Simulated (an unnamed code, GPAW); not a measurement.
# Accuracy in the optics of WS3 (model structure)

Aim: to see which settings the spectrum of WS3 (model structure) depends on. The cell was made here by substitution or stacking, whether or not such a phase is known. It was built so: All O replaced by S in the Pm-3m structure of WO3. The cell is first relaxed with the unnamed code.

Method: DFT, LDA, plane-wave PAW (GPAW data sets), scalar-relativistic, RPA, optical limit, in GPAW 26.7.0.

### Step 1. Set-up

The structure is cubic, space group Pm-3m (No. 221). The conventional cell has a = 4.920 Å, b = 4.920 Å, c = 4.920 Å, α = 90.00°, β = 90.00°, γ = 90.00°. W has 6 S at 2.46 Å nearest. S has 2 W at 2.46 Å nearest. All O replaced by S in the Pm-3m structure of WO3. Farther neighbours and most contacts between anions are not listed.

### Step 2. Relaxation

The structure was built or cut out here, so it is relaxed before any spectrum is computed.

This step: DFT, LDA, plane-wave PAW, default files, scalar-relativistic, relaxation (unnamed code).

Contents of input.yaml:

```yaml
crystal:
  lattice:
    - [4.91951964, 0.0, 0.0]
    - [0.0, 4.91951964, 0.0]
    - [0.0, 0.0, 4.91951964]
  atoms:
    - { symbol: W, position: [0.0, 0.0, 0.0] }
    - { symbol: S, position: [0.5, 0.0, 0.0] }
    - { symbol: S, position: [0.0, 0.5, 0.0] }
    - { symbol: S, position: [0.0, 0.0, 0.5] }
kpoints:
  mp_grid: { grid: [5, 5, 5] }
scf:
  occupations: { method: fermi_dirac, width: 0.05 }
hamiltonian:
  xc: lda
output:
  forces: true
  stress: true
relax:
  f_tol: 0.02
  max_steps: 50
  cell: {}
```

Started as:

```sh
dft run input.yaml --threads 1 --pin off --max-ram 4096MiB --backend cpu --events-out ev --progress --plain --runs-dir out
```

Numbers of over 12 decimals in the logs are rounded to 6 here.

Output:

```text
Engine: dft, aarch64-unknown-linux-gnu
Pseudopotentials: kind: paw
Pseudopotential: W, paw, valence charge 14, recommended cutoff 420 eV (normal), W.paw
Pseudopotential: S, paw, valence charge 6, recommended cutoff 420 eV (normal), S.paw
Functional definition: SPW92
  exchange = slater_x
  correlation = pw_c
Crystal: 4 atoms, lattice volume = 119.061 Å³
Basis set: ecut = 420 eV, 2325 PW (Γ)
[...]
--- Relaxed structure (5 steps of the walk, 5 accepted, 1 SCFs on fresh bases) ---
  F+E_penalty+E_count = -12738.44698356 eV   max|allowed force component| = 5.265e-31 eV/Å   (the final SCF, on the basis selected at the relaxed cell)
  cell:  # Å, volume = 98.2979 Å³
    - [4.615103, 0, 0]
    - [0, 4.615103, 0]
    - [0, 0, 4.615103]
  atoms:
    - { symbol: W, position: [0, 0, 0] }
    - { symbol: S, position: [0.5, 0, 0] }
    - { symbol: S, position: [0, 0.5, 0] }
    - { symbol: S, position: [0, 0, 0.5] }
[key lines of the parts left out:]
SCF converged after 5 iterations
Free energy (F): -12738.446984 eV
Fermi energy:    5.814284 eV
P = ⅓ Tr σ = -0.0043 GPa (-0.043 kbar)
```

It took 6.9 s on 1 thread of Arm Neoverse V2, shared host; peak memory 0.33 GiB.

Step by step:

```
step  energy less that of the first step (eV)  largest force component (eV/Å)  pressure (GPa)  volume (Å³)
   1                                   0.0000                          0.0000          -13.41       119.06
   2                                  -0.9839                          0.0000           -4.10       102.48
   3                                  -1.0295                          0.0000            1.98        96.57
   4                                  -1.0398                          0.0000           -0.14        98.42
   5                                  -1.0398                          0.0000            0.00        98.30
  6*                                  -1.0385                          0.0000            0.00        98.30
```

Relaxation steps marked * repeat the geometry before them on a plane-wave basis chosen anew for their cell, so energy and pressure can jump there.

Forces are held to the 48 operations that the run works with; a distortion that breaks them can't arise in this run.

```
conventional cell, symmetrised  before  after   change
                         a (Å)   4.920  4.615   -6.2 %
                         b (Å)   4.920  4.615   -6.2 %
                         c (Å)   4.920  4.615   -6.2 %
              volume (Å³/atom)   29.77  24.57  -17.4 %
```

Final coordinates:

```xyz
4
Lattice="4.6151 0.0000 0.0000 0.0000 4.6151 0.0000 0.0000 0.0000 4.6151" Properties=species:S:1:pos:R:3 pbc="T T T"
W     0.0000    0.0000    0.0000
S     2.3076    0.0000    0.0000
S     0.0000    2.3076    0.0000
S     0.0000    0.0000    2.3076
```

The relaxation ends with a pressure of 0.00 GPa.

### Step 3. Ground state

The self-consistent density comes first; it also tells whether there is a gap, which decides the occupations and the need for a Drude term.

This step: DFT, LDA, plane-wave PAW (GPAW data sets), scalar-relativistic, ground state (GPAW 26.7.0).

Contents of gs.py:

```python
from ase import Atoms
from ase.dft.bandgap import bandgap
from gpaw import GPAW, PW, FermiDirac

atoms = Atoms(['W', 'S', 'S', 'S'],
              cell=[[4.61510346, 0.00000000, 0.00000000],
                    [0.00000000, 4.61510346, 0.00000000],
                    [0.00000000, 0.00000000, 4.61510346]],
              scaled_positions=[[1.00000000, 0.00000000, 1.00000000],
                                [0.50000000, 0.00000000, 1.00000000],
                                [0.00000000, 0.50000000, 0.00000000],
                                [1.00000000, 0.00000000, 0.50000000]],
              pbc=[True, True, True])
atoms.calc = GPAW(mode=PW(450), xc='LDA', kpts={'size': (5, 5, 5), 'gamma': True},
                  occupations=FermiDirac(0.05), maxiter=150, txt='gs.txt')
print('energy (eV)', atoms.get_potential_energy())
print('Fermi level (eV)', atoms.calc.get_fermi_level())
print('valence electrons', atoms.calc.get_number_of_electrons())
print('gap (eV)', bandgap(atoms.calc, output=None)[0])
print('direct gap (eV)', bandgap(atoms.calc, direct=True, output=None)[0])
atoms.calc.write('gs.gpw')
```

Started as:

```sh
OMP_NUM_THREADS=1 python gs.py
```

Output:

```text
__  _  _
 | _ |_)|_||  |
 |__||  | ||/\| - 26.7.0

Versions:
  Python: 3.12.14
  ASE:    3.29.0
  Numpy:  2.5.5
  Scipy:  1.18.1
  Libxc:  7.0.0

Input parameters:
  mode=PW(ecut=450.000000),
  kpts=MonkhorstPack(size=(5, 5, 5), gamma=True),
  maxiter=150,
  occupations=Occupations(name='fermi-dirac', width=0.05, fixmagmom=False),
  xc=XC(name='LDA')

Diagonalizing LCAO Hamiltonian
Converting LCAO to pw mode
[...]
| band index |      eig [eV] | occ [0-2] |
|          0 |       -71.125 |     2.000 |
|        ... |               |           |
|         11 |         2.124 |     2.000 |
|         12 |         2.124 |     2.000 |
[...]
|         22 |         9.890 |     0.000 |
|         23 |        11.060 |     0.000 |

No gap
No difference between direct/indirect transitions

--- standard output ---
energy (eV) -26.837008
Fermi level (eV) 4.107133
valence electrons 32.0
gap (eV) 0.0
direct gap (eV) 0.0
[key lines of the parts left out:]
Converged in 10 steps
Free energy:     -26.857266
dipole moment: (-46.810353, -46.810353, -46.810353)  # |e|*Ang
```

Numbers from this step:

```
energy       : -26.84 eV
Fermi energy : 4.107 eV
electrons    : 32
```

There are states at the Fermi level within the smearing, so the occupations stay smeared and the carriers get a Drude term.

### Step 4. Bands for the response

At the fixed density, many empty bands are solved on the mesh of the response, since the spectrum sums over them.

This step: DFT, LDA, plane-wave PAW (GPAW data sets), scalar-relativistic, bands at fixed density (GPAW 26.7.0).

Contents of nscf.py:

```python
from ase.dft.bandgap import bandgap
from gpaw import GPAW, FermiDirac

calc = GPAW('gs.gpw').fixed_density(kpts={'size': (8, 8, 8), 'gamma': True}, nbands=69, convergence={'bands': 63},
                                    occupations=FermiDirac(0.05), txt='nscf.txt')
print('gap (eV)', bandgap(calc, output=None)[0])
print('direct gap (eV)', bandgap(calc, direct=True, output=None)[0])
print('top band over the Fermi level (eV)', min(calc.get_eigenvalues(kpt=k)[62] for k in range(len(calc.get_ibz_k_points()))) - calc.get_fermi_level())
calc.write('full.gpw', mode='all')
```

Started as:

```sh
OMP_NUM_THREADS=1 python nscf.py
```

Output:

```text
Diagonalizing LCAO Hamiltonian
Converting LCAO to pw mode
convergence criteria:
- Maximum integral of absolute [eigenst]ate change: 4e-08 eV^2 / valence electron
maximum number of iterations: 150

SCF iterations
|iter     |      energy | eigst |  dens |
|iter:   1||             | +3.54 |       |
|iter:   2||             | +2.34 |       |
|iter:   3||             | +1.16 |       |
[...]
|iter:  17||             | -7.15 |       |
|iter:  18||             | -7.39 |       |
|iter:  19||             | -7.67c|       |
SCF steps: 19
  __  _  _
 | _ |_)|_||  |
 |__||  | ||/\| - 26.7.0

Versions:
  Python: 3.12.14
  ASE:    3.29.0
  Numpy:  2.5.5
  Scipy:  1.18.1
  Libxc:  7.0.0

Input parameters:
  mode=PW(ecut=450.000000),
  convergence={'bands': 63},
  gpts=array([24, 24, 24]),
  kpts=MonkhorstPack(size=(8, 8, 8), gamma=True),
  maxiter=150,
  nbands=69,
  occupations=Occupations(name='fermi-dirac', width=0.05, fixmagmom=False),
  parallel={},
  xc=XC(name='LDA')

--- standard output ---
gap (eV) 0.0
direct gap (eV) 0.0
top band over the Fermi level (eV) 28.479856
```

### Step 5. Dielectric function, RPA

Local fields let the induced charge screen the field inside the cell, which as a rule lowers ε, most along directions where the density is uneven.

This step: DFT, LDA, plane-wave PAW (GPAW data sets), scalar-relativistic, RPA, optical limit (GPAW 26.7.0).

Contents of df.py:

```python
from gpaw.response.df import DielectricFunction

df = DielectricFunction('full.gpw', frequencies={'type': 'nonlinear', 'domega0': 0.03, 'omega2': 8},
                        ecut=80,
                        eta=0.15,
                        nbands=63,
                        rate=0.05,
                        txt='df.txt')
for direction in ['x']:
    df.get_dielectric_function(xc='RPA', direction=direction, filename=f'df_{direction}.csv')
```

Started as:

```sh
OMP_NUM_THREADS=1 python df.py
```

Output:

```text
Using integrator: PointIntegrator
NonLinearFrequencyDescriptor(from 0.000 to 107.836 eV, 547 points)
Nonperiodic BCs:  [False False False]
Using integrator: PointIntegrator
NonLinearFrequencyDescriptor(from 0.000 to 107.836 eV, 547 points)
Nonperiodic BCs:  [False False False]
Using integrator: PointIntegrator

Calculating chi0 body with:
    Ground state adapter containing:
    Number of spins: 1
    Number of kpoints: 512
    Number of irreducible kpoints: 35
    Number of completely occupied states: 13
    Number of partially occupied states: 19

[...]
Integral kind: spectral function wings

Calculating drude chi0 with:
    Number of frequency points:547
    Plasma frequency decay rate: 0.05 eV

    Ground state adapter containing:
    Number of spins: 1
    Number of kpoints: 512
    Number of irreducible kpoints: 35
    Number of completely occupied states: 13
    Number of partially occupied states: 19

Symmetries of q_c:
    Direct symmetries (Uq -> q): 48
    Indirect symmetries (TUq -> q): 0
In total 48 allowed symmetries.

35 groups of equivalent kpoints. 93.1640625% reduction.

Integral kind: intraband
Plasma frequency:
[[2.95+0.j 0.  -0.j 0.  +0.j]
 [0.  +0.j 2.95+0.j 0.  +0.j]
 [0.  +0.j 0.  +0.j 2.95+0.j]]
```

Sum at mesh points, not converged in k. Im ε, E ∥ x against photon energy; read off at these points:

| photon energy (eV) | Im ε, E ∥ x |
| --- | --- |
| 0.50 | 11.0 |
| 1.00 | 4.86 |
| 1.50 | 23.1 |
| 1.77 | 28.2 |
| 2.00 | 19.9 |
| 2.50 | 5.10 |
| 3.00 | 2.61 |
| 3.50 | 3.50 |
| 4.00 | 2.96 |
| 4.50 | 4.25 |
| 4.84 | 4.67 |
| 5.00 | 4.24 |
| 5.50 | 3.81 |
| 6.00 | 3.11 |
| 6.50 | 3.71 |
| 7.00 | 3.40 |
| 7.50 | 2.83 |
| 8.00 | 2.57 |
| 8.50 | 2.57 |
| 9.00 | 2.00 |
| 9.50 | 3.00 |
| 10.00 | 2.26 |
| 10.50 | 2.31 |
| 11.00 | 1.77 |
| 11.50 | 1.32 |
| 12.00 | 1.06 |
| 12.50 | 1.26 |
| 13.00 | 1.12 |
| 13.50 | 1.06 |
| 14.00 | 1.01 |
| 14.50 | 1.14 |

The Im ε, E ∥ x has a distinct peak at 1.77 eV. 

### Step 6. Fewer bands

Transitions reach only as high as the empty bands summed, and the bands left out also lower the static response.

Edit df.py of step 5 so:

```diff
@@ -5,3 +5,3 @@
                         eta=0.15,
-                        nbands=63,
+                        nbands=31,
                         rate=0.05,
```

Started as:

```sh
OMP_NUM_THREADS=1 python df.py
```

Output:

```text
Using integrator: PointIntegrator
NonLinearFrequencyDescriptor(from 0.000 to 89.005 eV, 530 points)
Nonperiodic BCs:  [False False False]
Using integrator: PointIntegrator
NonLinearFrequencyDescriptor(from 0.000 to 89.005 eV, 530 points)
Nonperiodic BCs:  [False False False]
Using integrator: PointIntegrator

Calculating chi0 body with:
    Ground state adapter containing:
    Number of spins: 1
    Number of kpoints: 512
    Number of irreducible kpoints: 35
    Number of completely occupied states: 13
    Number of partially occupied states: 19

[...]
Integral kind: spectral function wings

Calculating drude chi0 with:
    Number of frequency points:530
    Plasma frequency decay rate: 0.05 eV

    Ground state adapter containing:
    Number of spins: 1
    Number of kpoints: 512
    Number of irreducible kpoints: 35
    Number of completely occupied states: 13
    Number of partially occupied states: 19

Symmetries of q_c:
    Direct symmetries (Uq -> q): 48
    Indirect symmetries (TUq -> q): 0
In total 48 allowed symmetries.

35 groups of equivalent kpoints. 93.1640625% reduction.

Integral kind: intraband
Plasma frequency:
[[2.95+0.j 0.  -0.j 0.  +0.j]
 [0.  +0.j 2.95+0.j 0.  +0.j]
 [0.  +0.j 0.  +0.j 2.95+0.j]]
```

The runs together. Table of Im ε by photon energy; read off at these points:

| photon energy (eV) | base run | fewer bands |
| --- | --- | --- |
| 0.50 | 11.0 | 11.0 |
| 1.00 | 4.86 | 4.80 |
| 1.50 | 23.1 | 22.5 |
| 1.77 | 28.2 | 27.9 |
| 2.00 | 19.9 | 20.0 |
| 2.50 | 5.10 | 5.16 |
| 3.00 | 2.61 | 2.61 |
| 3.50 | 3.50 | 3.44 |
| 4.00 | 2.96 | 2.93 |
| 4.50 | 4.25 | 4.17 |
| 4.84 | 4.67 | 4.60 |
| 5.00 | 4.24 | 4.18 |
| 5.50 | 3.81 | 3.75 |
| 6.00 | 3.11 | 3.08 |
| 6.50 | 3.71 | 3.65 |
| 7.00 | 3.40 | 3.42 |
| 7.50 | 2.83 | 2.82 |
| 8.00 | 2.57 | 2.58 |
| 8.50 | 2.57 | 2.59 |
| 9.00 | 2.00 | 2.01 |
| 9.50 | 3.00 | 3.00 |
| 10.00 | 2.26 | 2.28 |
| 10.50 | 2.31 | 2.39 |
| 11.00 | 1.77 | - |
| 11.50 | 1.32 | - |
| 12.00 | 1.06 | - |
| 12.50 | 1.26 | - |
| 13.00 | 1.12 | - |
| 13.50 | 1.06 | - |
| 14.00 | 1.01 | - |
| 14.50 | 1.14 | - |

The Im ε (base run) has a distinct peak at 1.77 eV. 

### Step 7. Broadening, 0.02 eV

Only the lines' width or shape changes, not the transitions.

Edit df.py of step 6 so:

```diff
@@ -4,4 +4,4 @@
                         ecut=80,
-                        eta=0.15,
-                        nbands=31,
+                        eta=0.02,
+                        nbands=63,
                         rate=0.05,
```

Started as:

```sh
OMP_NUM_THREADS=1 python df.py
```

Output:

```text
Using integrator: PointIntegrator
NonLinearFrequencyDescriptor(from 0.000 to 107.836 eV, 547 points)
Nonperiodic BCs:  [False False False]
Using integrator: PointIntegrator
NonLinearFrequencyDescriptor(from 0.000 to 107.836 eV, 547 points)
Nonperiodic BCs:  [False False False]
Using integrator: PointIntegrator

Calculating chi0 body with:
    Ground state adapter containing:
    Number of spins: 1
    Number of kpoints: 512
    Number of irreducible kpoints: 35
    Number of completely occupied states: 13
    Number of partially occupied states: 19

[...]
Integral kind: spectral function wings

Calculating drude chi0 with:
    Number of frequency points:547
    Plasma frequency decay rate: 0.05 eV

    Ground state adapter containing:
    Number of spins: 1
    Number of kpoints: 512
    Number of irreducible kpoints: 35
    Number of completely occupied states: 13
    Number of partially occupied states: 19

Symmetries of q_c:
    Direct symmetries (Uq -> q): 48
    Indirect symmetries (TUq -> q): 0
In total 48 allowed symmetries.

35 groups of equivalent kpoints. 93.1640625% reduction.

Integral kind: intraband
Plasma frequency:
[[2.95+0.j 0.  -0.j 0.  +0.j]
 [0.  +0.j 2.95+0.j 0.  +0.j]
 [0.  +0.j 0.  +0.j 2.95+0.j]]
```

The Im ε has structure finer than the step of the table below, so its rows give means over 0.5 eV, whole bins alone (the curve runs from 0.305 to 15.0 eV). Peaks (eV: height): base run 1.77: 28.3; broadening, 0.02 eV 1.56: 51.3, 1.84: 44.3, 2.02: 26.5, 4.42: 10.2, 4.79: 7.96.

The runs together. Im ε against photon energy; means over each step:

```csv
photon energy (eV),base run,"broadening, 0.02 eV"
1.0,5.74,3.48
1.5,20.8,25.3
2.0,19.7,23.8
2.5,5.46,3.71
3.0,2.67,1.61
3.5,3.43,3.68
4.0,3.15,2.52
4.5,4.01,4.04
5.0,4.27,4.82
5.5,3.88,4.17
6.0,3.14,2.80
6.5,3.50,3.61
7.0,3.48,3.79
7.5,2.89,2.72
8.0,2.62,2.49
8.5,2.48,2.67
9.0,2.05,1.66
9.5,2.82,3.23
10.0,2.40,2.26
10.5,2.29,2.49
11.0,1.78,1.75
11.5,1.36,1.31
12.0,1.10,0.983
12.5,1.22,1.27
13.0,1.13,1.08
13.5,1.06,1.03
14.0,1.01,0.970
14.5,1.11,1.13
```

### Step 8. Local-field cutoff, 130 eV

Local fields come from the short-wavelength part of the response; the cutoff sets how many plane waves describe it.

Edit df.py of step 7 so:

```diff
@@ -3,4 +3,4 @@
 df = DielectricFunction('full.gpw', frequencies={'type': 'nonlinear', 'domega0': 0.03, 'omega2': 8},
-                        ecut=80,
-                        eta=0.02,
+                        ecut=130,
+                        eta=0.15,
                         nbands=63,
```

Started as:

```sh
OMP_NUM_THREADS=1 python df.py
```

Output:

```text
Using integrator: PointIntegrator
NonLinearFrequencyDescriptor(from 0.000 to 107.836 eV, 547 points)
Nonperiodic BCs:  [False False False]
Using integrator: PointIntegrator
NonLinearFrequencyDescriptor(from 0.000 to 107.836 eV, 547 points)
Nonperiodic BCs:  [False False False]
Using integrator: PointIntegrator

Calculating chi0 body with:
    Ground state adapter containing:
    Number of spins: 1
    Number of kpoints: 512
    Number of irreducible kpoints: 35
    Number of completely occupied states: 13
    Number of partially occupied states: 19

[...]
Integral kind: spectral function wings

Calculating drude chi0 with:
    Number of frequency points:547
    Plasma frequency decay rate: 0.05 eV

    Ground state adapter containing:
    Number of spins: 1
    Number of kpoints: 512
    Number of irreducible kpoints: 35
    Number of completely occupied states: 13
    Number of partially occupied states: 19

Symmetries of q_c:
    Direct symmetries (Uq -> q): 48
    Indirect symmetries (TUq -> q): 0
In total 48 allowed symmetries.

35 groups of equivalent kpoints. 93.1640625% reduction.

Integral kind: intraband
Plasma frequency:
[[2.95+0.j 0.  -0.j 0.  +0.j]
 [0.  +0.j 2.95+0.j 0.  +0.j]
 [0.  +0.j 0.  +0.j 2.95+0.j]]
```

The runs together. The Im ε by photon energy; read off at these points:

```csv
photon energy (eV),base run,"local-field cutoff, 130 eV"
0.50,11.0,11.0
1.00,4.86,4.85
1.50,23.1,23.0
1.77,28.2,28.2
2.00,19.9,19.9
2.50,5.10,5.11
3.00,2.61,2.61
3.50,3.50,3.44
4.00,2.96,2.92
4.50,4.25,4.18
4.84,4.67,4.59
5.00,4.24,4.19
5.50,3.81,3.77
6.00,3.11,3.09
6.50,3.71,3.69
7.00,3.40,3.45
7.50,2.83,2.85
8.00,2.57,2.59
8.50,2.57,2.56
9.00,2.00,1.99
9.50,3.00,3.00
10.00,2.26,2.27
10.50,2.31,2.32
11.00,1.77,1.77
11.50,1.32,1.32
12.00,1.06,1.06
12.50,1.26,1.26
13.00,1.12,1.12
13.50,1.06,1.06
14.00,1.01,1.00
14.50,1.14,1.13
```

The Im ε (base run) has a distinct peak at 1.77 eV. 

(Part 1 of 2 ends here.)

[Machine, clock and banner lines and Python warnings are left out of the logs.]

[Logs are printed without paths, hosts, clocks, repeated set-up lines and the standing remarks that a program may print on its own settings, such as how far it seeks lower states.]

[Hosts, paths, dates, database ids (printed as entryN), source tags and the programs' standing remarks are cut or masked in the printed files.]
